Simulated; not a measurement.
## ZnIn2S4 (Fd-3m): how G0W0 depends on its starting point

How much of the starting functional survives in the G0W0 gap of ZnIn2S4 (Fd-3m)?

Main program and level: unnamed code; G0W0 on several functionals, plane waves, PAW.

In doubt: masses and optical values from hybrid runs of this build are listed as unsure (steps 3, 4), which bears on the screening that GW takes from such a start.

### Step 1. The structure

It takes space group Fd-3m (No. 227, cubic). Conventional cell: a = 10.590 Å, b = 10.590 Å, c = 10.590 Å, α = 90.00°, β = 90.00°, γ = 90.00°. Zn has 4 S at 2.37 Å nearest. Nearest to In lie 6 S at 2.61 Å. Nearest to S lie 1 Zn at 2.37 Å and 3 In at 2.61 Å. Farther neighbours and most contacts between anions are not listed.

As a file:

```cif
data_structure
_symmetry_space_group_name_H-M 'Fd-3m:1'
_symmetry_Int_Tables_number 227
_cell_length_a 10.5900
_cell_length_b 10.5900
_cell_length_c 10.5900
_cell_angle_alpha 90.000
_cell_angle_beta 90.000
_cell_angle_gamma 90.000
_cell_volume 1187.65
loop_
_atom_site_label
_atom_site_type_symbol
_atom_site_symmetry_multiplicity
_atom_site_Wyckoff_symbol
_atom_site_fract_x
_atom_site_fract_y
_atom_site_fract_z
_atom_site_occupancy
Zn1 Zn 8 a 0.50000 0.00000 0.50000 1
In1 In 16 d 0.12500 0.62500 0.12500 1
S1 S 32 e 0.37104 0.87104 0.37104 1
```

Geometry: measured cell, ions relaxed with LDA. The runs that relaxed it are not among those shown.

### Step 2. G0W0 on LDA

Now the one-shot GW correction: screening in the RPA, then the self-energy of the levels asked for. This step takes hard PAW files.

This step: G0W0 on LDA, plane waves, PAW.

The input, input.yaml:

```yaml
crystal:
  lattice:
    - [0.0, 5.295, 5.295]
    - [5.295, 0.0, 5.295]
    - [5.295, 5.295, 0.0]
  atoms:
    - { symbol: Zn, position: [0.5, 0.5, 0.5] }
    - { symbol: Zn, position: [0.75, 0.75, 0.75] }
    - { symbol: In, position: [0.125, 0.125, 0.125] }
    - { symbol: In, position: [0.625, 0.125, 0.125] }
    - { symbol: In, position: [0.125, 0.125, 0.625] }
    - { symbol: In, position: [0.125, 0.625, 0.125] }
    - { symbol: S, position: [0.3710358026, 0.3710358026, 0.3710358026] }
    - { symbol: S, position: [0.3631074078, 0.8789641974, 0.8789641974] }
    - { symbol: S, position: [0.3710358026, 0.3710358026, 0.8868925922] }
    - { symbol: S, position: [0.8789641974, 0.3631074078, 0.8789641974] }
    - { symbol: S, position: [0.8868925922, 0.3710358026, 0.3710358026] }
    - { symbol: S, position: [0.8789641974, 0.8789641974, 0.8789641974] }
    - { symbol: S, position: [0.3710358026, 0.8868925922, 0.3710358026] }
    - { symbol: S, position: [0.8789641974, 0.8789641974, 0.3631074078] }
kpoints:
  mp_grid: { grid: [4, 4, 4] }
hamiltonian:
  xc: lda
  pseudopotentials: { kind: paw, source: dft }
scf:
  occupations: { method: fixed }
gw:
  n_empty_bands: 1494
  ecut_chi: 170.0
  qp_bands: [v4, c4]
  qp_kpoints: band_edges
  screening: { model: contour_deformation }
```

The run is started by

```
$ dft run input.yaml --threads 16 --pin off --max-ram 82944MiB --backend cuda --events-out ev --progress --plain --runs-dir out --devices 1 --max-vram 78GiB
```

Numbers of over 12 decimals in the logs are rounded to 6 here.

Output:

```text
GPUs: using 1 of 1 available (devices: 1).
Engine: dft, aarch64-unknown-linux-gnu
Pseudopotentials: kind: paw
Pseudopotential: Zn, paw, valence charge 20, recommended cutoff 660 eV (normal), Zn.paw
Pseudopotential: In, paw, valence charge 21, recommended cutoff 710 eV (normal), In.paw
Pseudopotential: S, paw, valence charge 6, recommended cutoff 510 eV (normal), S.paw
Functional definition: SPW92
  exchange = slater_x
  correlation = pw_c
[...]
Crystal: 14 atoms, lattice volume = 296.912 Å³
Basis set: ecut = 710 eV, 12675 PW (Γ)
Bands: 104, of which v1, the nominal top of the filled ones, is band 86 counted from 1 (85 counted from 0)
Symmetry: 48 space group operations
Space group: Fd-3m (ITA 227), of the structure as read, at distance tolerance 6.7e-5 Å
k-points: 8 of 64
Non-local potential: Zn, projectors of the file, l = 0: 3, l = 1: 3, l = 2: 3, l = 3: 1
Non-local potential: In, projectors of the file, l = 0: 3, l = 1: 3, l = 2: 2, l = 3: 2
Non-local potential: S, projectors of the file, l = 0: 2, l = 1: 2, l = 2: 2
PAW form: soft (Blöchl's): semilocal exchange-correlation on the pseudo side does not see the compensation charge
PAW frozen core: Zn, regenerated for the run's functional, and the local potential with it (the file was generated under x = pbe(κ = 0.804, μ = 0.219515), c = pbe(β = 0.066725))
PAW frozen core: In, regenerated for the run's functional, and the local potential with it (the file was generated under x = pbe(κ = 0.804, μ = 0.219515), c = pbe(β = 0.066725))
PAW frozen core: S, regenerated for the run's functional, and the local potential with it (the file was generated under x = pbe(κ = 0.804, μ = 0.219515), c = pbe(β = 0.066725))
PAW one-centre angular grid: Zn, 590 points (default); XC on 64 Gauss nodes
PAW one-centre angular grid: In, 590 points (default); XC on 64 Gauss nodes
PAW one-centre angular grid: S, 110 points (default); XC on 64 Gauss nodes
Initial density: superposition of atomic densities (chi_scale 0.1, normalization cell, long waves kept (reshape's long-wave potential 0.01 eV rms))
Initial wavefunctions: pseudopotential atomic-orbital guess
[...]
Functional: x = slater, c = lda
SCF iter   1: F=—  HF=-57092.507985 eV  |F-HF|=—  |Δ(HF+E_count)|=         —  Δρ=4.17e-2  dr2=3.20e0  ethr=3.10e-3  ⟨swp⟩=5.0  Hψ=2603  notcnv=0  defer=106
preconditioner: auto → Resta (q_TF=auto, 2.491 Å⁻¹)  ε∞=4.2  [insulator: Δε(μ)=1.178 eV  Ē_g=13.416 eV  n_scr=64 (ndim 8)  ℏωp=24.0 eV  f_vac=0.024  ε∞_Penn≈4.2]
SCF iter   2: F=—  HF=-57091.717634 eV  |F-HF|=—  |Δ(HF+E_count)|=   7.90e-1  Δρ=1.77e-2  dr2=5.68e-1  ethr=1.86e-3  ⟨swp⟩=3.0  Hψ=1660  notcnv=0  defer=114
SCF iter   3: F=—  HF=-57091.573590 eV  |F-HF|=—  |Δ(HF+E_count)|=   1.44e-1  Δρ=1.02e-2  dr2=2.23e-1  ethr=3.31e-4  ⟨swp⟩=2.9  Hψ=1687  notcnv=0  defer=123
SCF iter   4: F=—  HF=-57091.523775 eV  |F-HF|=—  |Δ(HF+E_count)|=   4.98e-2  Δρ=2.84e-3  dr2=1.73e-2  ethr=1.30e-4  ⟨swp⟩=2.0  Hψ=1023  notcnv=0  defer=123
SCF iter   5: F=—  HF=-57091.522375 eV  |F-HF|=—  |Δ(HF+E_count)|=   1.40e-3  Δρ=6.01e-4  dr2=1.30e-3  ethr=1.00e-5  ⟨swp⟩=2.0  Hψ=1621  notcnv=0  defer=123
SCF iter   6: F=—  HF=-57091.522565 eV  |F-HF|=—  |Δ(HF+E_count)|=   1.89e-4  Δρ=1.47e-4  dr2=7.05e-5  ethr=7.53e-7  ⟨swp⟩=2.0  Hψ=829  notcnv=0  defer=121
SCF iter   7: F=—  HF=-57091.522596 eV  |F-HF|=—  |Δ(HF+E_count)|=   3.12e-5  Δρ=6.37e-5  dr2=1.01e-5  ethr=4.10e-8  ⟨swp⟩=2.0  Hψ=1229  notcnv=0  defer=107
SCF iter   8: F=—  HF=-57091.522596 eV  |F-HF|=—  |Δ(HF+E_count)|=   5.18e-7  Δρ=7.84e-6  dr2=3.26e-7  ethr=5.89e-9  ⟨swp⟩=2.0  Hψ=1060  notcnv=0  defer=107
SCF iter   9: F=-57091.522596 eV  HF=-57091.522596 eV  |F-HF|=2.61e-8  |Δ(HF+E_count)|=   1.14e-7  Δρ=4.75e-6  dr2=5.67e-8  ethr=5.81e-11  ⟨swp⟩=14.1  Hψ=3982  notcnv=0
SCF 1 converged in 9 iterations: F = -57091.522596 eV  dr2 = 5.67e-8
  greatest PAW one-centre occupation: 0.999 electrons in one spin orbital (limit 2), on the Zn atom at site 1 (counted from 0), in its partial waves of l = 0
[...]
NSCF: frozen V_eff on 8 k-points
[...]
SCF converged after 9 iterations
[...]
0    90      8.9890   -10.0682    -3.5298   -13.9963  0.7868     9.3891     9.3873  root
     1    83      7.0303   -18.9474     2.0063   -16.3705  0.7448     6.4533     6.4597  root
     1    84      7.1619   -18.5505     1.9883   -15.9857  0.7420     6.5787     6.5854  root
     1    85      7.3973   -19.3349     1.9496   -16.8195  0.7453     6.8256     6.8315  root
     1    86      7.3973   -19.3349     1.9496   -16.8195  0.7453     6.8256     6.8315  root
     1    87      9.3486   -10.1594    -3.7729   -14.3881  0.7846     9.8068     9.8043  root
     1    88      9.5515   -10.0692    -3.7686   -14.2744  0.7828     9.9905     9.9881  root
     1    89      9.5515   -10.0692    -3.7686   -14.2744  0.7828     9.9905     9.9881  root
     1    90      9.8109   -11.7296    -3.8049   -15.9926  0.7797    10.2716    10.2690  root
     2    83      6.9811   -19.1597     2.0514   -16.5334  0.7449     6.3997     6.4062  root
     2    84      6.9811   -19.1597     2.0514   -16.5334  0.7449     6.3997     6.4062  root
     2    85      7.4231   -19.4182     1.9423   -16.9119  0.7458     6.8533     6.8591  root
     2    86      7.4231   -19.4182     1.9423   -16.9119  0.7458     6.8533     6.8591  root
     2    87      9.8376   -10.2830    -4.0415   -14.8419  0.7795    10.3587    10.3550  root
     2    88     10.2423   -10.4304    -4.1005   -15.0318  0.7746    10.7471    10.7432  root
     2    89     10.2423   -10.4304    -4.1005   -15.0318  0.7746    10.7471    10.7432  root
     2    90     10.5694    -8.9892    -4.2241   -13.7200  0.7850    11.0799    11.0760  root
     3    83      6.9772   -19.0343     2.0090   -16.4534  0.7452     6.3987     6.4053  root
     3    84      6.9772   -19.0343     2.0090   -16.4534  0.7452     6.3987     6.4053  root
     3    85      7.3288   -18.8537     1.9538   -16.3266  0.7436     6.7493     6.7556  root
     3    86      7.3305   -19.3094     2.0008   -16.7357  0.7439     6.7514     6.7576  root
     3    87      9.4654    -9.8759    -3.7983   -14.1272  0.7856     9.9210     9.9185  root
     3    88      9.9053   -10.3820    -3.8589   -14.6864  0.7784    10.3535    10.3508  root
     3    89      9.9053   -10.3820    -3.8589   -14.6864  0.7784    10.3535    10.3508  root
[...]
7    83      6.6033   -18.7201     2.1495   -15.9996  0.7394     6.0248     6.0323  root
     7    84      6.6033   -18.7201     2.1495   -15.9996  0.7394     6.0248     6.0323  root
     7    85      7.1806   -19.1220     2.0162   -16.5330  0.7439     6.6014     6.6078  root
     7    86      7.1806   -19.1220     2.0162   -16.5330  0.7439     6.6014     6.6078  root
     7    87     10.7420   -10.9303    -4.2657   -15.7155  0.7649    11.2662    11.2614  root
     7    88     10.7420   -10.9303    -4.2657   -15.7155  0.7649    11.2662    11.2614  root
     7    89     10.9149   -11.4359    -4.3196   -16.2961  0.7662    11.4609    11.4555  root
     7    90     10.9149   -11.4359    -4.3196   -16.2961  0.7662    11.4609    11.4555  root
```

Elapsed: 92 s, on 1 × NVIDIA GB200 (shared by 2 runs) with 16 threads of Arm Neoverse V2, shared host; peak memory 8.3 GiB; 3.7 min of CPU time.

This step gave:

```
bands summed                                 : 1580
RPA ε∞ on this mesh (eigenvalues)            : 7.858, 7.858, 7.858
plane waves in the screening matrix          : 1459
q-points in the mesh                         : 64
G0W0 gap on the mesh                         : 2.192 eV
k of the valence top                         : 0, 0.25, -0.25
k of the conduction bottom                   : 0, 0, 0
starting gap on the mesh                     : 1.113 eV
Z at the valence top                         : 0.7465
Z at the conduction bottom                   : 0.7899
least direct G0W0 gap on the computed points : 2.308 eV
```

The gap on the mesh goes from 1.11 eV to 2.19 eV, a correction of +1.08 eV. Between the two edge states, bare exchange in place of the xc potential would open the gap by 6.79 eV, and correlation takes back 5.72 eV.

### Step 3. G0W0 on HSE06

One-shot GW remembers its start. Another functional's orbitals and levels show by how much.

This step: G0W0 on HSE06, plane waves, PAW.

Edit input.yaml of step 2 so:

```diff
@@ -23,3 +23,3 @@
 hamiltonian:
-  xc: lda
+  xc: hse06
   pseudopotentials: { kind: paw, source: dft }
```

Output:

```text
GPUs: using 1 of 1 available (devices: 1).
[...]
davidson cushion auto → on  (no smearing: the cushion is to keep the highest requested band from converging to the state above it; pin scf.eigensolver.cushion to override)
[...]
Crystal: 14 atoms, lattice volume = 296.912 Å³
Basis set: ecut = 710 eV, 12675 PW (Γ)
Bands: 104, of which v1, the nominal top of the filled ones, is band 86 counted from 1 (85 counted from 0)
[... 1 set-up line as in the run before ...]
[...]
k-points: 8 of 64
[...]
SCF iter   1: F=—  HF=-58060.538285 eV  |F-HF|=—  |Δ(HF+E_count)|=         —  Δρ=4.73e-2  dr2=3.99e0  ethr=1.00e-1  ⟨swp⟩=6.0  Hψ=2411  notcnv=0
[...]
SCF iter   2: F=—  HF=-58060.116796 eV  |F-HF|=—  |Δ(HF+E_count)|=   4.21e-1  Δρ=2.54e-2  dr2=8.02e-1  ethr=2.32e-3  ⟨swp⟩=6.5  Hψ=2737  notcnv=0
[...]
SCF iter   7: F=-58059.887280 eV  HF=-58059.887282 eV  |F-HF|=2.09e-6  |Δ(HF+E_count)|=   1.04e-4  Δρ=1.15e-4  dr2=1.90e-5  ethr=1.39e-7  ⟨swp⟩=4.0  Hψ=2355  notcnv=0
SCF 1 stopped early in 7 iterations: F = -58059.887280 eV  dr2 = 1.90e-5
[...]
Exchange kernel: α = 0.2500, screened, ω = 0.2079 Å⁻¹, Wigner–Seitz truncation, v(0) = 1046.9267 eV·Å³, q-mesh 4×4×4, nearest image of the exchange supercell L = 29.95 Å, pair-density grid 40×40×40, without the augmentation charges, whose exchange is taken in its separable form by FFT convolution over the k-point mesh (sized by the pseudopotential files, 54×54×54 at the most), smooth part of the exact exchange by density-matrix convolution in up to 28.27 GiB of GPU memory as planned if the GPU has room (build and FFT work areas not counted)
Frozen-core exchange: fock
[...]
hybrid outer 1: dexx = +6.623e-2 eV, tail = 1.57e-4 eV
[...]
SCF 3 converged in 4 iterations: F = -58080.722384 eV  dr2 = 6.49e-9
hybrid outer 2: dexx = +1.950e-6 eV, tail = 3.55e-8 eV, Δε = 1.07e-2 eV (about 2.25e-4 eV left of the loop's levels)
[...]
0    90      9.7321    -9.1851    -3.5321   -12.7568  0.8205     9.7717     9.7716  root
     1    83      6.6265   -18.9258     1.8669   -16.7107  0.7821     6.2770     6.2783  root
     1    84      6.7534   -18.6222     1.8538   -16.4170  0.7802     6.4006     6.4020  root
     1    85      6.9955   -19.2541     1.8160   -17.1022  0.7826     6.6585     6.6597  root
     1    86      6.9955   -19.2541     1.8160   -17.1022  0.7826     6.6585     6.6597  root
     1    87     10.1618    -9.4169    -3.7126   -13.1879  0.8177    10.2202    10.2202  root
     1    88     10.3289    -9.3658    -3.6906   -13.1125  0.8166    10.3850    10.3849  root
     1    89     10.3289    -9.3658    -3.6906   -13.1125  0.8166    10.3850    10.3849  root
[...]
7    87     11.6090   -10.3395    -4.0907   -14.5445  0.8024    11.7233    11.7232  root
     7    88     11.6090   -10.3395    -4.0907   -14.5445  0.8024    11.7233    11.7232  root
     7    89     11.8277   -10.8015    -4.1659   -15.0737  0.8026    11.9340    11.9339  root
     7    90     11.8277   -10.8015    -4.1659   -15.0737  0.8026    11.9340    11.9339  root
```

Run time: 5.9 min. Hardware: 1 × NVIDIA GB200 (shared by 2 runs) with 16 threads; peak memory 10 GiB.

This step gave:

- bands summed: 1580
- RPA ε∞ on this mesh (eigenvalues): 5.387, 5.387, 5.387
- plane waves in the screening matrix: 1459
- q-points in the mesh: 64
- G0W0 gap on the mesh: 2.844 eV
- k of the valence top: 0, 0.25, -0.25
- k of the conduction bottom: 0, 0, 0
- starting gap on the mesh: 2.471 eV
- Z at the valence top: 0.7835
- Z at the conduction bottom: 0.8199
- least direct G0W0 gap on the computed points: 2.969 eV

Against the run with 4×4×4 mesh, 1494 empty bands, screening to 170 eV, hard PAW files on LDA, the gap moves by +0.65 eV, while the start moved by +1.36 eV.

### Step 4. G0W0 on PBE0

This step: G0W0 on PBE0, plane waves, PAW.

Edit input.yaml of step 3 so:

```diff
@@ -23,3 +23,3 @@
 hamiltonian:
-  xc: hse06
+  xc: pbe0
   pseudopotentials: { kind: paw, source: dft }
```

Output:

```text
GPUs: using 1 of 1 available (devices: 1).
[...]
Crystal: 14 atoms, lattice volume = 296.912 Å³
Basis set: ecut = 710 eV, 12675 PW (Γ)
Bands: 104, of which v1, the nominal top of the filled ones, is band 86 counted from 1 (85 counted from 0)
[... 1 set-up line as in the run before ...]
[...]
k-points: 8 of 64
[...]
1    87     10.4887    -9.4088    -3.6451   -12.8648  0.8290    10.2998    10.2995  root
     1    88     10.6650    -9.3294    -3.6177   -12.7461  0.8281    10.4643    10.4640  root
     1    89     10.6650    -9.3294    -3.6177   -12.7461  0.8281    10.4643    10.4640  root
[...]
7    87     11.9700   -10.3064    -4.0022   -14.1568  0.8151    11.8184    11.8181  root
     7    88     11.9700   -10.3064    -4.0022   -14.1568  0.8151    11.8184    11.8181  root
     7    89     12.1847   -10.7785    -4.0764   -14.7011  0.8152    12.0310    12.0308  root
     7    90     12.1847   -10.7785    -4.0764   -14.7011  0.8152    12.0310    12.0308  root
```

The job ended after 5.9 min (1 × NVIDIA GB200 (shared by 2 runs) with 16 threads; peak memory 10 GiB; 14 min of CPU time).

Numbers from this step:

```yaml
bands_summed: 1580
rpa_eps_infinity_on_this_mesh_eigenvalues: 4.930, 4.930, 4.930
plane_waves_in_the_screening_matrix: 1459
g0w0_gap_on_the_mesh: 3.022 eV
k_of_the_valence_top: 0, 0.25, -0.25
k_of_the_conduction_bottom: 0, 0, 0
starting_gap_on_the_mesh: 3.121 eV
least_direct_g0w0_gap_on_the_computed_points: 3.151 eV
```

Against the run with 4×4×4 mesh, 1494 empty bands, screening to 170 eV, hard PAW files on HSE06, the gap moves by +0.18 eV, while the start moved by +0.65 eV.

### Step 5. The starts together

All on the 4×4×4 mesh with 1494 empty bands and screening to 170 eV. Times are wall times on 1 × NVIDIA GB200 (shared by 2 runs) with 16 threads of Arm Neoverse V2, shared host, good to a factor of about two.

| start | starting gap (eV) | shift (eV) | G0W0 gap (eV) | RPA ε∞ (harmonic mean) | Z (valence, conduction) | time |
| --- | --- | --- | --- | --- | --- | --- |
| LDA | 1.11 | +1.08 | 2.19 | 7.86 | 0.75, 0.79 | 92 s |
| HSE06 | 2.47 | +0.37 | 2.84 | 5.39 | 0.78, 0.82 | 5.9 min |
| PBE0 | 3.12 | −0.10 | 3.02 | 4.93 | 0.80, 0.83 | 5.9 min |

How the two edges are built up, in eV (the quasiparticle level is the starting level plus Σx plus Σc less Vxc):

| run | edge | start | Σx | Σc | Vxc | Z | QP |
| --- | --- | --- | --- | --- | --- | --- | --- |
| LDA | valence top | 7.46 | -19.45 | 1.92 | -16.97 | 0.75 | 6.90 |
| LDA | conduction bottom | 8.57 | -11.58 | -3.79 | -15.89 | 0.79 | 9.09 |
| HSE06 | valence top | 7.07 | -19.35 | 1.79 | -17.22 | 0.78 | 6.73 |
| HSE06 | conduction bottom | 9.54 | -10.76 | -3.81 | -14.61 | 0.82 | 9.57 |
| PBE0 | valence top | 6.70 | -19.37 | 1.70 | -17.60 | 0.80 | 6.63 |
| PBE0 | conduction bottom | 9.82 | -10.75 | -3.75 | -14.33 | 0.83 | 9.65 |

For a hybrid start, Vxc holds its share of exact exchange.

### Step 6. Results

```json
{"G0W0@LDA": "2.19 eV (start 1.11 eV)", "G0W0@HSE06": "2.84 eV (start 2.47 eV)", "G0W0@PBE0": "3.02 eV (start 3.12 eV)", "known limits": "not at the basis limit; no spin-orbit coupling"}
```

The starting gaps span 2.01 eV and the G0W0 gaps 0.83 eV. Between LDA and PBE0, 0.83 eV of the 2.01 eV survives, 41 %. PBE0 screens less than LDA (ε∞ 4.93 against 7.86). Of the 0.83 eV by which its G0W0 gap is higher, the correlation part gives +0.26 eV, and exchange with the one-particle terms, which follow the orbitals, +0.57 eV. On PBE0 the correction is negative: that start lies above its own G0W0 value. The smallest correction, −0.10 eV, is on PBE0, the start nearest to reproducing itself. Bands and cutoff are finite, so the gap is not at the basis limit. The miss can reach some tenths of an eV and take either sign; the mesh is an error of its own. The many-body steps are scalar-relativistic: spin-orbit coupling is not in them.

[Paths, hosts, dates, memory and timing lines, banners, echoed tables and standing remarks are left out of the program output.]

[Logs are printed without paths, hosts, clocks, repeated set-up lines and the standing remarks that a program may print on its own settings, such as how far it seeks lower states.]

[Runs of the session that timed out or met a known fault of the program may be left out.]

[Cells called generated may have been cut or substituted from an entry of the Crystallography Open Database or the Materials Project.]

[Hosts, paths, dates, database ids (printed as entryN), source tags and the programs' standing remarks are cut or masked in the printed files.]
